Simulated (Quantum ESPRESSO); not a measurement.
**KNi2S2: magnetism against volume**

How does volume change the magnetic state of KNi2S2?

Main program and level: Quantum ESPRESSO 7.5; PBE with U = 6 eV on Ni d (ortho-atomic projectors); plane waves with GBRV 1.5 PBE potentials, no spin-orbit coupling.

## Step 1: Set-up

Symmetry: I4/mmm, No. 139, tetragonal system. Conventional cell: a = 3.791 Å, b = 3.791 Å, c = 12.829 Å, α = 90.00°, β = 90.00°, γ = 90.00°. Nearest to K lie 8 S at 3.23 Å. Nearest to Ni lie 4 S at 2.36 Å. S has 4 Ni at 2.36 Å and 4 K at 3.23 Å nearest. Farther neighbours and most contacts between anions are not listed.

Coordinates:

```cif
data_structure
_symmetry_space_group_name_H-M 'P 1'
_symmetry_Int_Tables_number 1
_cell_length_a 6.9521
_cell_length_b 6.9521
_cell_length_c 6.9521
_cell_angle_alpha 148.356
_cell_angle_beta 148.356
_cell_angle_gamma 45.360
_cell_volume 92.19
loop_
_atom_site_label
_atom_site_type_symbol
_atom_site_fract_x
_atom_site_fract_y
_atom_site_fract_z
_atom_site_occupancy
K1 K 0.00000 0.00000 0.00000 1
Ni2 Ni 0.75000 0.25000 0.50000 1
Ni3 Ni 0.25000 0.75000 0.50000 1
S4 S 0.36000 0.36000 0.00000 1
S5 S 0.64000 0.64000 0.00000 1
```

The cell comes from the Crystallography Open Database.

## Step 2: Volume 0.92, ferro ++

All lengths scale alike; the factor is that of the volume. Atoms keep their fractional places. Seeded atoms are those given a starting moment.

The input, pw.in:

```
&CONTROL
  calculation = 'scf'
  prefix = 'pwscf'
  outdir = './tmp'
  pseudo_dir = './pseudo'
  disk_io = 'nowf'
  tprnfor = .true.
  tstress = .true.
/
&SYSTEM
  ibrav = 0
  nat = 5
  ntyp = 3
  ecutwfc = 40
  ecutrho = 280
  nbnd = 40
  occupations = 'smearing'
  smearing = 'fd'
  degauss = 0.00367493
  nspin = 2
  starting_magnetization(1) = 0
  starting_magnetization(2) = 0.1111
  starting_magnetization(3) = 0
/
&ELECTRONS
  conv_thr = 1d-08
  electron_maxstep = 150
  mixing_beta = 0.3
/
ATOMIC_SPECIES
K      39.0983 k_pbe_v1.4.uspp.F.UPF
Ni     58.6934 ni_pbe_v1.4.uspp.F.UPF
S      32.0600 s_pbe_v1.4.uspp.F.UPF
CELL_PARAMETERS bohr
  -3.4837897062    3.4837897062   11.7893796204
   3.4837897062   -3.4837897062   11.7893796204
   3.4837897062    3.4837897062  -11.7893796204
ATOMIC_POSITIONS crystal
K       0.0000000000    0.0000000000    0.0000000000
Ni      0.7500000000    0.2500000000    0.5000000000
Ni      0.2500000000    0.7500000000    0.5000000000
S       0.3600000000    0.3600000000    0.0000000000
S       0.6400000000    0.6400000000    0.0000000000
K_POINTS automatic
8 8 8 0 0 0
HUBBARD {ortho-atomic}
U Ni-3d 6.0000
```

Run with:

```console
$ OMP_NUM_THREADS=1 mpirun -n 4 pw.x -nk 4 -in pw.in > pw.out
```

The log of the run:

```text
Program PWSCF v.7.5 starts

     Message from routine setup:
     using ibrav=0 with symmetry is DISCOURAGED, use correct ibrav instead

     K-points division:     npool     =       4
     Subspace diagonalization in iterative solution of the eigenvalue problem:

     bravais-lattice index     =            0
     lattice parameter (alat)  =      12.7774  a.u.
     unit-cell volume          =     572.3409 (a.u.)^3
     number of atoms/cell      =            5
     number of atomic types    =            3
     number of electrons       =        57.00
     number of Kohn-Sham states=           40
     kinetic-energy cutoff     =      40.0000  Ry
     charge density cutoff     =     280.0000  Ry
     scf convergence threshold =      1.0E-08
     mixing beta               =       0.3000
     number of iterations used =            8  plain     mixing
     Exchange-correlation=  SLA  PW   PBX  PBC
                           (   1   4   3   4   0   0   0)
     Hubbard projectors: ortho-atomic
     Hubbard parameters of DFT+U (Dudarev formulation) in eV:
     U(Ni-3d) =  6.0000

     Internal variables: lda_plus_u =T, lda_plus_u_kind = 0

     Internal variables: orbital_resolved =F, hub_pot_fix =F, apply_U = F

     celldm(1)=  12.777443  celldm(2)=   0.000000  celldm(3)=   0.000000
     celldm(4)=   0.000000  celldm(5)=   0.000000  celldm(6)=   0.000000

     crystal axes: (cart. coord. in units of alat)
               a(1) = (  -0.272652   0.272652   0.922671 )
               a(2) = (   0.272652  -0.272652   0.922671 )
               a(3) = (   0.272652   0.272652  -0.922671 )

     reciprocal axes: (cart. coord. in units 2 pi/alat)
               b(1) = ( -0.000000  1.833842  0.541905 )
               b(2) = (  1.833842 -0.000000  0.541905 )
               b(3) = (  1.833842  1.833842  0.000000 )

     PseudoPot. # 1 for K  read from file:
     k_pbe_v1.4.uspp.F.UPF
     Pseudo is Ultrasoft + core correction, Zval =  9.0

     PseudoPot. # 2 for Ni read from file:
     ni_pbe_v1.4.uspp.F.UPF
     Pseudo is Ultrasoft + core correction, Zval = 18.0

     PseudoPot. # 3 for S  read from file:
     s_pbe_v1.4.uspp.F.UPF
     Pseudo is Ultrasoft + core correction, Zval =  6.0

     atomic species   valence    mass     pseudopotential
     K                 9.00    39.09830     K ( 1.00)
     Ni               18.00    58.69340     Ni( 1.00)
     S                 6.00    32.06000     S ( 1.00)

     Starting magnetic structure
     atomic species   magnetization
     K               0.000
     Ni              0.111
     S               0.000

     16 Sym. Ops., with inversion, found

   Cartesian axes

     site n.     atom                  positions (alat units)
         1        K      tau(   1) = (   0.0000000   0.0000000   0.0000000  )
         2        Ni     tau(   2) = (   0.0000000   0.2726516   0.4613356  )
         3        Ni     tau(   3) = (   0.2726516   0.0000000   0.4613356  )
         4        S      tau(   4) = (   0.0000000  -0.0000000   0.6643233  )
         5        S      tau(   5) = (  -0.0000000  -0.0000000   1.1810192  )

     number of k points=    59  Fermi-Dirac smearing, width (Ry)=  0.0037
                       cart. coord. in units 2pi/alat
        k(    1) = (   0.0000000   0.0000000   0.0000000), wk =   0.0019531
        k(    2) = (   0.2292303   0.2292303   0.0000000), wk =   0.0078125
        k(    3) = (   0.4584606   0.4584606   0.0000000), wk =   0.0078125
        k(    4) = (   0.6876909   0.6876909   0.0000000), wk =   0.0078125
        k(    5) = (  -0.9169212  -0.9169212   0.0000000), wk =   0.0039062
        [... 54 further k-points ...]

     Dense  grid:    45255 G-vectors     FFT dimensions: (  72,  72,  72)

     Smooth grid:    19519 G-vectors     FFT dimensions: (  54,  54,  54)

     Check: negative core charge=   -0.000007
     Generating pointlists ...
     new r_m :   0.1915 (alat units)  2.4463 (a.u.) for type    1
     new r_m :   0.1402 (alat units)  1.7916 (a.u.) for type    2
     new r_m :   0.1402 (alat units)  1.7916 (a.u.) for type    3

     Initial potential from superposition of free atoms

     starting charge      52.4965, renormalised to      57.0000

     STARTING HUBBARD OCCUPATIONS:

     =================== HUBBARD OCCUPATIONS ===================
     ------------------------ ATOM    2 ------------------------
     Tr[ns(  2)] (up, down, total) =   5.00000  3.00000  8.00000
     Atomic magnetic moment for atom   2 =   2.00000
     [... lines left out ...]
     ------------------------ ATOM    3 ------------------------
     Tr[ns(  3)] (up, down, total) =   5.00000  3.00000  8.00000
     Atomic magnetic moment for atom   3 =   2.00000
     [... lines left out ...]
     Number of occupied Hubbard levels =   16.0000

     Atomic wfc used for Hubbard projectors are orthogonalized

     Starting wfcs are   42 randomized atomic wfcs

     Self-consistent Calculation

     iteration #  1     ecut=    40.00 Ry     beta= 0.30
     Davidson diagonalization with overlap
     ethr =  1.00E-02,  avg # of iterations =  7.1

     =================== HUBBARD OCCUPATIONS ===================
     ------------------------ ATOM    2 ------------------------
     Tr[ns(  2)] (up, down, total) =   1.93021  0.78605  2.71626
     Atomic magnetic moment for atom   2 =   1.14416
     [... lines left out ...]
     ------------------------ ATOM    3 ------------------------
     Tr[ns(  3)] (up, down, total) =   1.93021  0.78605  2.71626
     Atomic magnetic moment for atom   3 =   1.14416
     [... lines left out ...]
     Number of occupied Hubbard levels =    5.4325

     total energy              =    -766.26736205 Ry
     estimated scf accuracy    <      77.61430585 Ry

     total magnetization       =     2.04 Bohr mag/cell
     absolute magnetization    =     2.59 Bohr mag/cell

     iteration #  2     ecut=    40.00 Ry     beta= 0.30
     Davidson diagonalization with overlap
     ethr =  1.00E-02,  avg # of iterations =  4.5

     total energy              =    -788.14603754 Ry
     estimated scf accuracy    <      48.11771654 Ry

     total magnetization       =     0.19 Bohr mag/cell
     absolute magnetization    =     0.21 Bohr mag/cell

     [... further iterations left out ...]

     iteration # 22     ecut=    40.00 Ry     beta= 0.30
     Davidson diagonalization with overlap
     ethr =  4.63E-11,  avg # of iterations =  3.6

     total energy              =    -791.48745162 Ry
     estimated scf accuracy    <       0.00000002 Ry

     total magnetization       =     2.99 Bohr mag/cell
     absolute magnetization    =     3.14 Bohr mag/cell

     iteration # 23     ecut=    40.00 Ry     beta= 0.30
     Davidson diagonalization with overlap
     ethr =  3.26E-11,  avg # of iterations =  2.4

     Magnetic moment per site  (integrated on atomic sphere of radius R)
     atom   1 (R=0.191)  charge=  7.9346  magn=  0.0216
     atom   2 (R=0.140)  charge= 16.3184  magn=  1.0901
     atom   3 (R=0.140)  charge= 16.3184  magn=  1.0901
     atom   4 (R=0.140)  charge=  3.8364  magn=  0.2724
     atom   5 (R=0.140)  charge=  3.8364  magn=  0.2724

     End of self-consistent calculation

     =================== HUBBARD OCCUPATIONS ===================
     ------------------------ ATOM    2 ------------------------
     Tr[ns(  2)] (up, down, total) =   4.87087  3.80013  8.67101
     Atomic magnetic moment for atom   2 =   1.07074
     [... lines left out ...]
     ------------------------ ATOM    3 ------------------------
     Tr[ns(  3)] (up, down, total) =   4.87087  3.80013  8.67101
     Atomic magnetic moment for atom   3 =   1.07074
     [... lines left out ...]
     Number of occupied Hubbard levels =   17.3420

     Number of k-points >= 100: set verbosity='high' to print the bands.

     the Fermi energy is     9.7531 ev

!    total energy              =    -791.48745219 Ry
     estimated scf accuracy    <          2.1E-09 Ry
     smearing contrib. (-TS)   =      -0.00213891 Ry
     internal energy E=F+TS    =    -791.48531327 Ry

     The total energy is F=E-TS. E is the sum of the following terms:
     one-electron contribution =    -728.64053180 Ry
     hartree contribution      =     389.55734872 Ry
     xc contribution           =     -97.59427827 Ry
     ewald contribution        =    -355.23083256 Ry
     Hubbard energy            =       0.42298064 Ry

     total magnetization       =     2.99 Bohr mag/cell
     absolute magnetization    =     3.14 Bohr mag/cell

     convergence has been achieved in  23 iterations

     Forces acting on atoms (cartesian axes, Ry/au):

     atom    1 type  1   force =     0.00000000    0.00000000    0.00000000
     atom    2 type  2   force =     0.00000000   -0.00000000   -0.00000000
     atom    3 type  2   force =     0.00000000    0.00000000    0.00000000
     atom    4 type  3   force =    -0.00000000   -0.00000000   -0.00888407
     atom    5 type  3   force =     0.00000000    0.00000000    0.00888407

     Total force =     0.012564     Total SCF correction =     0.000009

     Computing stress (Cartesian axis) and pressure

          total   stress  (Ry/bohr**3)                   (kbar)     P=       42.89
   0.00029068   0.00000000   0.00000000           42.76        0.00        0.00
   0.00000000   0.00029068   0.00000000            0.00       42.76        0.00
   0.00000000   0.00000000   0.00029335            0.00        0.00       43.15

=------------------------------------------------------------------------------=
   JOB DONE.
=------------------------------------------------------------------------------=
```

It took 7.1 min on 4 MPI ranks of Arm Neoverse V1, shared host; peak memory 0.91 GiB; 28 min of CPU time.

Spin moment in the atom's sphere by atom:

| atom | spin moment in the atom's sphere (μB) |
| --- | --- |
| K1 | 0.02 |
| Ni2 | 1.09 |
| Ni3 | 1.09 |
| S4 | 0.27 |
| S5 | 0.27 |

Read from the output:

| Item | Value |
| --- | --- |
| smearing term TS | 0.02910 eV |
| pressure | 4.289 GPa |
| magnetization | 2.99 μB |
| absolute magnetization | 3.144 μB |
| final state | ferromagnetic |

## Step 3: Volume 0.92, antiferro +-

Edit pw.in of step 2 so:

```diff
@@ -12,6 +12,6 @@
   nat = 5
-  ntyp = 3
+  ntyp = 4
   ecutwfc = 40
   ecutrho = 280
-  nbnd = 40
+  nbnd = 38
   occupations = 'smearing'
@@ -22,3 +22,4 @@
   starting_magnetization(2) = 0.1111
-  starting_magnetization(3) = 0
+  starting_magnetization(3) = -0.1111
+  starting_magnetization(4) = 0
 /
@@ -31,3 +32,4 @@
 K      39.0983 k_pbe_v1.4.uspp.F.UPF
-Ni     58.6934 ni_pbe_v1.4.uspp.F.UPF
+Ni1    58.6934 ni_pbe_v1.4.uspp.F.UPF
+Ni2    58.6934 ni_pbe_v1.4.uspp.F.UPF
 S      32.0600 s_pbe_v1.4.uspp.F.UPF
@@ -39,4 +41,4 @@
 K       0.0000000000    0.0000000000    0.0000000000
-Ni      0.7500000000    0.2500000000    0.5000000000
-Ni      0.2500000000    0.7500000000    0.5000000000
+Ni1     0.7500000000    0.2500000000    0.5000000000
+Ni2     0.2500000000    0.7500000000    0.5000000000
 S       0.3600000000    0.3600000000    0.0000000000
@@ -46,2 +48,3 @@
 HUBBARD {ortho-atomic}
-U Ni-3d 6.0000
+U Ni1-3d 6.0000
+U Ni2-3d 6.0000
```

The log of the run:

```text
     [... lines left out ...]
Program PWSCF v.7.5 starts
     [... lines left out ...]
     number of atoms/cell      =            5
     [... lines left out ...]
     number of electrons       =        57.00
     number of Kohn-Sham states=           38
     kinetic-energy cutoff     =      40.0000  Ry
     charge density cutoff     =     280.0000  Ry
     scf convergence threshold =      1.0E-08
     [... lines left out ...]
      8 Sym. Ops. (no inversion) found
     [... lines left out ...]
     number of k points=    59  Fermi-Dirac smearing, width (Ry)=  0.0037
     [... lines left out ...]
     iteration # 23     ecut=    40.00 Ry     beta= 0.30
     [... lines left out ...]
     Magnetic moment per site  (integrated on atomic sphere of radius R)
     atom   1 (R=0.191)  charge=  7.9370  magn= -0.0000
     atom   2 (R=0.140)  charge= 16.2812  magn=  1.1107
     atom   3 (R=0.140)  charge= 16.2812  magn= -1.1108
     atom   4 (R=0.140)  charge=  3.8631  magn=  0.0000
     atom   5 (R=0.140)  charge=  3.8631  magn=  0.0000
     [... lines left out ...]
     Tr[ns(  2)] (up, down, total) =   4.84809  3.73041  8.57850
     [... lines left out ...]
     Tr[ns(  3)] (up, down, total) =   3.73031  4.84813  8.57844
     [... lines left out ...]
     the Fermi energy is    10.1085 ev
!    total energy              =    -791.51159329 Ry
     estimated scf accuracy    <          2.8E-09 Ry
     smearing contrib. (-TS)   =      -0.00114642 Ry
     [... lines left out ...]
     total magnetization       =    -0.00 Bohr mag/cell
     absolute magnetization    =     2.46 Bohr mag/cell
     convergence has been achieved in  23 iterations
     [... lines left out ...]
     Total force =     0.026660     Total SCF correction =     0.000036
     [... lines left out ...]
          total   stress  (Ry/bohr**3)                   (kbar)     P=       83.64
     [... lines left out ...]
```

Wall time 6.8 min (4 MPI ranks); peak memory 0.94 GiB.

Spin moment in the atom's sphere by atom:

| atom | spin moment in the atom's sphere (μB) |
| --- | --- |
| K1 | 0.00 |
| Ni2 | 1.11 |
| Ni3 | -1.11 |
| S4 | 0.00 |
| S5 | 0.00 |

Numbers from this step:

* smearing term TS: 0.01560 eV
* pressure: 8.364 GPa
* magnetization: 0 μB
* absolute magnetization: 2.456 μB
* final state: antiferromagnetic

(Part 1 of 2 ends here.)

[Logs and program files are shortened in this print: banners, set-up blocks, solver, clock and traceback lines can be left out without a mark of their own.]

[Logs are printed without paths, hosts, clocks, repeated set-up lines and the standing remarks that a program may print on its own settings, such as how far it seeks lower states.]

[Hosts, paths, dates, database ids (printed as entryN), source tags and the programs' standing remarks are cut or masked in the printed files.]

[Where a cell is said to come from a database of computed structures, the database is the Materials Project.]
